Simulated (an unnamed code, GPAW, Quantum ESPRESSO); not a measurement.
# Bands by layer and vacuum level of the (100) face of NaBi (slab Na3Bi2), part 5 of 6

How far below the vacuum do the levels of the (100) face of NaBi (slab Na3Bi2) lie, and where along the normal do they sit? Spin–orbit coupling is left out of the bands unless a step names it.

unnamed code, Quantum ESPRESSO 7.5 and GPAW 26.7.0; DFT, LDA, plane-wave PAW, default files, scalar-relativistic (the session's first sound run).

So far, work function, upper face (eV): step 3 (relaxing the atoms, LDA) 2.66; step 4 (layer-resolved bands, DOS and potential, LDA) 2.64; step 6 (Quantum ESPRESSO: planar potential, LDA JTH, Quantum ESPRESSO) 2.65.

## Step 8: Quantum ESPRESSO: bands

Level of this step: DFT, LDA, plane waves, JTH PAW datasets, scalar-relativistic (Quantum ESPRESSO).

The bands are solved at chosen points on the fixed potential, and their plane-wave coefficients give each state's share by layer.

Input file bands.in:

```
&control
  calculation = 'bands'
  prefix = 'pes'
  outdir = './tmp'
  pseudo_dir = './pp'
  verbosity = 'high'
/
&system
  ibrav = 0
  nat = 5
  ntyp = 2
  ecutwfc = 45.0
  ecutrho = 360.0
  occupations = 'smearing'
  nbnd = 39
  smearing = 'fd'
  degauss = 0.00367
/
&electrons
  conv_thr = 3e-08
  mixing_beta = 0.3
  electron_maxstep = 120
  mixing_mode = 'local-TF'
  diago_full_acc = .true.
/
ATOMIC_SPECIES
Na 22.9898 Na.LDA_PW-JTH.UPF
Bi 208.9804 Bi.LDA_PW-JTH.UPF
CELL_PARAMETERS angstrom
 3.405203620 0.000000000 0.000000000
 0.000000000 4.867138620 0.000000000
 0.000000000 0.000000000 22.810407240
ATOMIC_POSITIONS crystal
Na 0.500000000 0.500000000 0.634560039
Bi 1.000000000 1.000000000 0.572180883
Na 0.500000000 0.500000000 0.500000000
Bi 1.000000000 1.000000000 0.427819117
Na 0.500000000 0.500000000 0.365439961
K_POINTS crystal
48
 0.50000000 0.00000000 0.00000000 1
 0.46428571 0.00000000 0.00000000 1
 0.42857143 0.00000000 0.00000000 1
 0.39285714 0.00000000 0.00000000 1
 0.35714286 0.00000000 0.00000000 1
 0.32142857 0.00000000 0.00000000 1
 ! [... 40 more points ...]
 0.50000000 0.10000000 0.00000000 1
 0.50000000 0.05000000 0.00000000 1
```

Started as:

```sh
$ OMP_NUM_THREADS=1 mpirun -n 4 pw.x -nk 4 -in bands.in > bands.out
```

Output:

```text
[banner, memory and clock lines left out]
Program PWSCF v.7.5 starts

          URL

     file Na.LDA_PW-JTH.UPF: wavefunction(s)  2S 3S 2P 3P renormalized
     file Bi.LDA_PW-JTH.UPF: wavefunction(s)  6S 0S 6P 0P 5D 0D renormalized

     Atomic positions and unit cell read from directory:
     ./tmp/pes.save/

     Message from routine setup:
     using ibrav=0 with symmetry is DISCOURAGED, use correct ibrav instead

     G-vector sticks info

     bravais-lattice index     =            0
     lattice parameter (alat)  =       6.4349  a.u.
     unit-cell volume          =    2551.2114 (a.u.)^3
     number of atoms/cell      =            5
     number of atomic types    =            2
     number of electrons       =        57.00
     number of Kohn-Sham states=           39
     kinetic-energy cutoff     =      45.0000  Ry
     charge density cutoff     =     360.0000  Ry
     Exchange-correlation= SLA PW NOGX NOGC
                           (   1   4   0   0   0   0   0)

     celldm(1)=   6.434902  celldm(2)=   0.000000  celldm(3)=   0.000000
     celldm(4)=   0.000000  celldm(5)=   0.000000  celldm(6)=   0.000000

     crystal axes: (cart. coord. in units of alat)
               a(1) = (   1.000000   0.000000   0.000000 )
               a(2) = (   0.000000   1.429324   0.000000 )
               a(3) = (   0.000000   0.000000   6.698691 )

     reciprocal axes: (cart. coord. in units 2 pi/alat)
               b(1) = (  1.000000  0.000000  0.000000 )
               b(2) = (  0.000000  0.699632  0.000000 )
               b(3) = (  0.000000  0.000000  0.149283 )

     PseudoPot. # 1 for Na read from file:
     ./pp/Na.LDA_PW-JTH.UPF
     Pseudo is Projector augmented-wave + core cor, Zval =  9.0
     Generated using ATOMPAW code
     Shape of augmentation charge: SINC**2
     Using radial grid of  969 points,  4 beta functions with:
                l(1) =   0
                l(2) =   0
                l(3) =   1
                l(4) =   1
     Q(r) pseudized with 0 coefficients

     PseudoPot. # 2 for Bi read from file:
     ./pp/Bi.LDA_PW-JTH.UPF
     Pseudo is Projector augmented-wave + core cor, Zval = 15.0
     Generated using ATOMPAW code
     Shape of augmentation charge: BESSEL
     Using radial grid of 1131 points,  6 beta functions with:
                l(1) =   0
                l(2) =   0
                l(3) =   1
                l(4) =   1
                l(5) =   2
                l(6) =   2
     Q(r) pseudized with 0 coefficients

     atomic species   valence    mass     pseudopotential
     Na                9.00    22.98980     Na( 1.00)
     Bi               15.00   208.98040     Bi( 1.00)

      8 Sym. Ops., with inversion, found

                                    s                        frac. trans.

      isym =  1     identity

 cryst.   s( 1) = (     1          0          0      )
                  (     0          1          0      )
                  (     0          0          1      )

 cart.    s( 1) = (  1.0000000  0.0000000  0.0000000 )
                  (  0.0000000  1.0000000  0.0000000 )
                  (  0.0000000  0.0000000  1.0000000 )

      isym =  2     180 deg rotation - cart. axis [0,0,1]

 cryst.   s( 2) = (    -1          0          0      )
                  (     0         -1          0      )
                  (     0          0          1      )

 cart.    s( 2) = ( -1.0000000  0.0000000  0.0000000 )
                  (  0.0000000 -1.0000000  0.0000000 )
                  (  0.0000000  0.0000000  1.0000000 )

      isym =  3     180 deg rotation - cart. axis [0,1,0]

 cryst.   s( 3) = (    -1          0          0      )
                  (     0          1          0      )
                  (     0          0         -1      )

 cart.    s( 3) = ( -1.0000000  0.0000000  0.0000000 )
                  (  0.0000000  1.0000000  0.0000000 )
                  (  0.0000000  0.0000000 -1.0000000 )

      isym =  4     180 deg rotation - cart. axis [1,0,0]

 cryst.   s( 4) = (     1          0          0      )
                  (     0         -1          0      )
                  (     0          0         -1      )

 cart.    s( 4) = (  1.0000000  0.0000000  0.0000000 )
                  (  0.0000000 -1.0000000  0.0000000 )
                  (  0.0000000  0.0000000 -1.0000000 )

      isym =  5     inversion

 cryst.   s( 5) = (    -1          0          0      )
[...]
cart.    s( 5) = ( -1.0000000  0.0000000  0.0000000 )
[...]
isym =  6     inv. 180 deg rotation - cart. axis [0,0,1]

 cryst.   s( 6) = (     1          0          0      )
[...]
cart.    s( 6) = (  1.0000000  0.0000000  0.0000000 )
[...]
isym =  7     inv. 180 deg rotation - cart. axis [0,1,0]

 cryst.   s( 7) = (     1          0          0      )
                  (     0         -1          0      )
                  (     0          0          1      )

 cart.    s( 7) = (  1.0000000  0.0000000  0.0000000 )
                  (  0.0000000 -1.0000000  0.0000000 )
                  (  0.0000000  0.0000000  1.0000000 )

      isym =  8     inv. 180 deg rotation - cart. axis [1,0,0]

 cryst.   s( 8) = (    -1          0          0      )
                  (     0          1          0      )
                  (     0          0          1      )

 cart.    s( 8) = ( -1.0000000  0.0000000  0.0000000 )
                  (  0.0000000  1.0000000  0.0000000 )
                  (  0.0000000  0.0000000  1.0000000 )

   Cartesian axes

     site n.     atom                  positions (alat units)
         1        Na     tau(   1) = (   0.5000000   0.7146619   4.2507217  )
         2        Bi     tau(   2) = (   1.0000000   1.4293238   3.8328630  )
         3        Na     tau(   3) = (   0.5000000   0.7146619   3.3493456  )
         4        Bi     tau(   4) = (   1.0000000   1.4293238   2.8658281  )
         5        Na     tau(   5) = (   0.5000000   0.7146619   2.4479694  )

   Crystallographic axes

     site n.     atom                  positions (cryst. coord.)
         1        Na     tau(   1) = (  0.5000000  0.5000000  0.6345600  )
         2        Bi     tau(   2) = (  1.0000000  1.0000000  0.5721809  )
         3        Na     tau(   3) = (  0.5000000  0.5000000  0.5000000  )
         4        Bi     tau(   4) = (  1.0000000  1.0000000  0.4278191  )
         5        Na     tau(   5) = (  0.5000000  0.5000000  0.3654400  )

     number of k points=    48  Fermi-Dirac smearing, width (Ry)=  0.0037
                       cart. coord. in units 2pi/alat
        k(    1) = (   0.5000000   0.0000000   0.0000000), wk =   0.0416667
        k(    2) = (   0.4642857   0.0000000   0.0000000), wk =   0.0416667
[...]
k(   43) = (   0.5000000   0.3000000   0.0000000), wk =   0.0416667
        k(   44) = (   0.5000000   0.2500000   0.0000000), wk =   0.0416667
        k(   45) = (   0.5000000   0.2000000   0.0000000), wk =   0.0416667
        k(   46) = (   0.5000000   0.1500000   0.0000000), wk =   0.0416667
        k(   47) = (   0.5000000   0.1000000   0.0000000), wk =   0.0416667
        k(   48) = (   0.5000000   0.0500000   0.0000000), wk =   0.0416667

     Dense  grid:   294301 G-vectors     FFT dimensions: (  40,  60, 270)

     Smooth grid:   103989 G-vectors     FFT dimensions: (  27,  40, 192)

     The potential is recalculated from file :
     ./tmp/pes.save/charge-density

     negative rho (up, down):  2.564E-04 0.000E+00
     Starting wfcs are   60 randomized atomic wfcs
     Checking if some PAW data can be deallocated...
       PAW data deallocated on    1 nodes for type:  1
       PAW data deallocated on    2 nodes for type:  2

     Band Structure Calculation
     Davidson diagonalization with overlap

     Computing kpt #:     1  of    12 on this pool

     Computing kpt #:     2  of    12 on this pool

     Computing kpt #:     3  of    12 on this pool

     Computing kpt #:     4  of    12 on this pool

     Computing kpt #:     5  of    12 on this pool

     Computing kpt #:     6  of    12 on this pool

     Computing kpt #:     7  of    12 on this pool

     Computing kpt #:     8  of    12 on this pool

     Computing kpt #:     9  of    12 on this pool

     Computing kpt #:    10  of    12 on this pool

     Computing kpt #:    11  of    12 on this pool

     Computing kpt #:    12  of    12 on this pool

     ethr =  5.26E-11,  avg # of iterations = 74.2

     End of band structure calculation

          k = 0.5000 0.0000 0.0000 ( 13018 PWs)   bands (ev):

   -51.7339 -51.7339 -51.3413 -24.2706 -24.2659 -24.2594 -24.2591 -24.1996
   -24.1994 -23.8707 -23.8654 -23.8242 -21.5743 -21.5348 -21.5263 -21.4885
   -21.4854 -21.4643 -21.4209 -21.4002 -21.3778 -21.3736  -9.3762  -8.4786
    -3.2736  -2.3110  -0.7513   0.7009   1.6935   1.9184   3.1947   3.5531
     3.8774   4.8232   4.8734   5.2286   5.4630   5.6469   5.7859

          k = 0.4643 0.0000 0.0000 ( 13028 PWs)   bands (ev):

   -51.7339 -51.7339 -51.3413 -24.2707 -24.2660 -24.2587 -24.2586 -24.1996
   -24.1995 -23.8700 -23.8655 -23.8243 -21.5735 -21.5356 -21.5256 -21.4878
   -21.4846 -21.4644 -21.4210 -21.4015 -21.3795 -21.3749  -9.4065  -8.5083
    -3.2059  -2.2432  -0.7920   0.6662   1.6570   1.8445   3.1687   3.5326
     3.9259   4.7147   4.8263   5.3412   5.5265   5.5348   5.8798

          k = 0.4286 0.0000 0.0000 ( 13050 PWs)   bands (ev):

   -51.7340 -51.7340 -51.3414 -24.2709 -24.2663 -24.2569 -24.2568 -24.1998
   -24.1998 -23.8682 -23.8658 -23.8245 -21.5710 -21.5378 -21.5235 -21.4856
   -21.4824 -21.4645 -21.4212 -21.4059 -21.3847 -21.3780  -9.4929  -8.5930
    -3.0076  -2.0448  -0.9058   0.5681   1.5539   1.6557   3.0241   3.5502
     3.9954   4.5437   4.7164   5.3732   5.5173   5.7112   5.7568

          k = 0.3929 0.0000 0.0000 ( 13050 PWs)   bands (ev):

   -51.7342 -51.7341 -51.3416 -24.2713 -24.2667 -24.2540 -24.2538 -24.2001
   -24.2001 -23.8661 -23.8652 -23.8249 -21.5671 -21.5418 -21.5201 -21.4820
   -21.4788 -21.4647 -21.4214 -21.4146 -21.3927 -21.3815  -9.6235  -8.7212
    -2.6916  -1.7290  -1.0735   0.4211   1.3999   1.4098   2.7811   3.5415
     3.9490   4.5197   4.5550   5.2495   5.3779   6.0021   6.0274

          k = 0.3571 0.0000 0.0000 ( 13040 PWs)   bands (ev):

[...]
3.7827   4.3304   4.6791   4.9947   5.4760   6.0833   6.1148

          k = 0.3214 0.0000 0.0000 ( 13050 PWs)   bands (ev):

[...]
3.5684   4.0865   4.5492   5.2115   5.3720   5.8707   6.3933

          k = 0.2857 0.0000 0.0000 ( 13028 PWs)   bands (ev):

[...]
3.3475   3.8528   4.2926   5.1656   5.5210   5.7908   6.3744

          k = 0.2500 0.0000 0.0000 ( 13024 PWs)   bands (ev):

[...]
3.1385   3.6420   4.0542   4.9546   5.3549   6.1691   6.2496

          k = 0.2143 0.0000 0.0000 ( 13024 PWs)   bands (ev):

[...]
2.9512   3.4614   3.8447   4.7618   5.1598   5.9909   6.4575

          k = 0.1786 0.0000 0.0000 ( 12980 PWs)   bands (ev):

[...]
2.7949   3.3226   3.6663   4.5945   4.9887   5.8400   6.3408

          k = 0.1429 0.0000 0.0000 ( 12972 PWs)   bands (ev):

[...]
2.7203   3.2763   3.5198   4.4558   4.8467   5.7166   6.2167

          k = 0.1071 0.0000 0.0000 ( 12939 PWs)   bands (ev):

[...]
2.8654   3.4057   3.5753   4.3477   4.7354   5.6206   6.1131

          k = 0.0714 0.0000 0.0000 ( 12937 PWs)   bands (ev):

[...]
3.2192   3.3241   4.1435   4.2816   4.6554   5.5520   6.0342

          k = 0.0357 0.0000 0.0000 ( 12925 PWs)   bands (ev):

[...]
3.2751   3.7392   4.2157   4.6071   4.6634   5.5108   5.9811

          k = 0.0000 0.0000 0.0000 ( 12951 PWs)   bands (ev):

[...]
3.2587   3.9572   4.2012   4.5908   4.8689   5.4971   5.9603

          k = 0.0000 0.0350 0.0000 ( 12947 PWs)   bands (ev):

[...]
3.2720   3.9617   4.2130   4.5598   4.8742   5.2300   6.0230

[...]
k = 0.5000 0.2799 0.0000 ( 12998 PWs)   bands (ev):

[...]
4.0391   4.1090   4.9601   5.0221   5.4279   6.1186   6.1929

          k = 0.5000 0.2449 0.0000 ( 13034 PWs)   bands (ev):

[...]
3.8731   4.1971   4.8439   5.0603   5.5923   5.9597   6.4958

          k = 0.5000 0.2099 0.0000 ( 13050 PWs)   bands (ev):

[...]
3.7134   4.2833   4.7192   5.1524   5.6888   5.8526   6.7551

          k = 0.5000 0.1749 0.0000 ( 13050 PWs)   bands (ev):

[...]
3.8581   4.3294   4.6950   5.2089   5.6990   5.7590   6.3888

          k = 0.5000 0.1399 0.0000 ( 13016 PWs)   bands (ev):

[...]
3.9396   4.2938   4.8354   5.2161   5.4980   5.6592   6.2360

          k = 0.5000 0.1049 0.0000 ( 13022 PWs)   bands (ev):

[...]
3.9597   4.1418   5.1328   5.1636   5.1698   5.6058   6.2105

          k = 0.5000 0.0700 0.0000 ( 13034 PWs)   bands (ev):

   -51.7339 -51.7339 -51.3413 -24.2707 -24.2660 -24.2593 -24.2592 -24.1996
   -24.1994 -23.8707 -23.8655 -23.8243 -21.5740 -21.5348 -21.5262 -21.4889
   -21.4854 -21.4642 -21.4209 -21.4002 -21.3775 -21.3733  -9.3658  -8.4676
    -3.2416  -2.2842  -0.7261   0.4047   1.3589   2.0308   3.2495   3.8897
     3.9108   4.4080   4.9505   5.0663   5.5272   5.5579   5.8817

          k = 0.5000 0.0350 0.0000 ( 13038 PWs)   bands (ev):

   -51.7339 -51.7339 -51.3413 -24.2706 -24.2660 -24.2594 -24.2592 -24.1995
   -24.1995 -23.8707 -23.8654 -23.8242 -21.5742 -21.5348 -21.5263 -21.4886
   -21.4854 -21.4643 -21.4209 -21.4002 -21.3777 -21.3735  -9.3735  -8.4758
    -3.2655  -2.3042  -0.7449   0.6180   1.5872   1.9627   3.2086   3.6509
     3.8864   4.8515   4.8816   4.9357   5.5193   5.6995   5.9812

     XML data file, pseudopotentials, collected wavefunctions

     PAW routines
```

A(k,E), total over k along the path and E. Zero: Fermi level.

Ten even steps from '_' (0.01 eV⁻¹) to '@' (4.21 eV⁻¹), each cell a mean:
```
**++++==++==--::====**@@%%++==++++--==..--====--::**########
++==--++====**##==++****==--====++::__::==++======::--====++
__::--..==++****======::::..____::----------------==::______
..__..--..--##**++**++::--==----==++==--..--++++++====--::..
##++....--++==::--::__::--::....::**==..--..____________--**
..--##::..--....__..--::..::----::::==--______________..--..
--::..****::------::________::::------::____________..::..--
__..--::==##--....____::----::..____....__________--::::--__
______--**==++****++--::______________::..__==**++::::::____
--::__::--------------________________::++##==::--**++==----
__..++--..____..----::--______________**%%======--..________
__..::++--__________--..--..____..++##----++==::..__________
----::__..--::..____..++==**####**--..::----..::------------
__..::______..----------==..______..--..____------....______
--::______________________--------::__________....::--------
____________________________________________________________
____________________________________________________________
____________________________________________________________
____________________________________________________________
____________________________________________________________
____________________________________________________________
____________________________________________________________
```
Columns: k along the path (Å⁻¹) from 0 to 3.14; rows upwards: E (eV) from -7.7 to 3.18.

Peaks of A(k,E) at the labelled points: for each region the eleven nearest the zero at most, each over 6 % of that point's highest, and the highest may be left out; weight and spread sum the levels within three half widths or 0.3 eV, so near peaks share levels. Peaks of the spectral function, the first 40 of 102 rows:

```csv
point,weight on,E (eV),A (1/eV),weight near the peak,rms spread of levels (eV)
X,total,-4.08,3.973,1,0
X,total,-3.1,3.972,1,0
X,total,-1.54,3.962,1,0
X,total,-0.1,4.043,1,0
X,total,0.9,4.485,2,0.112
X,total,1.12,4.481,2,0.112
X,total,2.4,4.252,1,0
X,total,2.76,4.405,1,0
X,total,3.08,4.276,1,0
X,top,-4.08,1.263,0.317,0
X,top,-3.1,1.588,0.401,0
X,top,-1.54,1.122,0.282,0
X,top,-0.1,1.276,0.315,0
X,top,0.9,1.775,0.778,0.112
X,top,1.12,1.708,0.778,0.112
X,top,2.4,1.646,0.388,0
X,top,2.76,1.553,0.344,0
X,top,3.08,1.977,0.47,0
X,middle,-4.08,1.447,0.365,0
X,middle,-3.1,0.797,0.199,0
X,middle,-1.54,1.718,0.435,0
X,middle,-0.1,1.491,0.371,0
X,middle,0.9,0.935,0.444,0.112
X,middle,1.12,1.064,0.444,0.112
X,middle,2.4,0.942,0.219,0
X,middle,2.76,1.282,0.309,0
X,middle,3.08,0.266,0.045,0
Γ,total,-3.44,4.003,1,0
Γ,total,-1.82,4.098,1,0
Γ,total,-1.24,4.289,1,0
Γ,total,-0.9,4.246,1,0
Γ,total,0.06,4.079,1,0
Γ,total,1.18,4.238,1,0
Γ,total,1.58,4.284,1,0
Γ,total,2.04,4.286,1,0
Γ,total,2.46,4.266,1,0
Γ,total,3.16,4.525,2,0.122
Γ,top,-3.44,1.167,0.291,0
Γ,top,-1.82,1.253,0.303,0
Γ,top,-1.24,1.741,0.41,0
```

Levels are drawn here with a half width of 0.08 eV, so heights of A(k,E) don't compare between steps with other widths.

(Part 5 of 6 ends here.)

[Logs are printed without paths, hosts, clocks, repeated set-up lines and the standing remarks that a program may print on its own settings, such as how far it seeks lower states.]

[Hosts, paths, dates, database ids (printed as entryN), source tags and the programs' standing remarks are cut or masked in the printed files.]

[Maps of the electrostatic potential energy from the unnamed code leave out the sawtooth potential of an applied field or a dipole correction, so their vacuum need not be flat; work functions include it.]
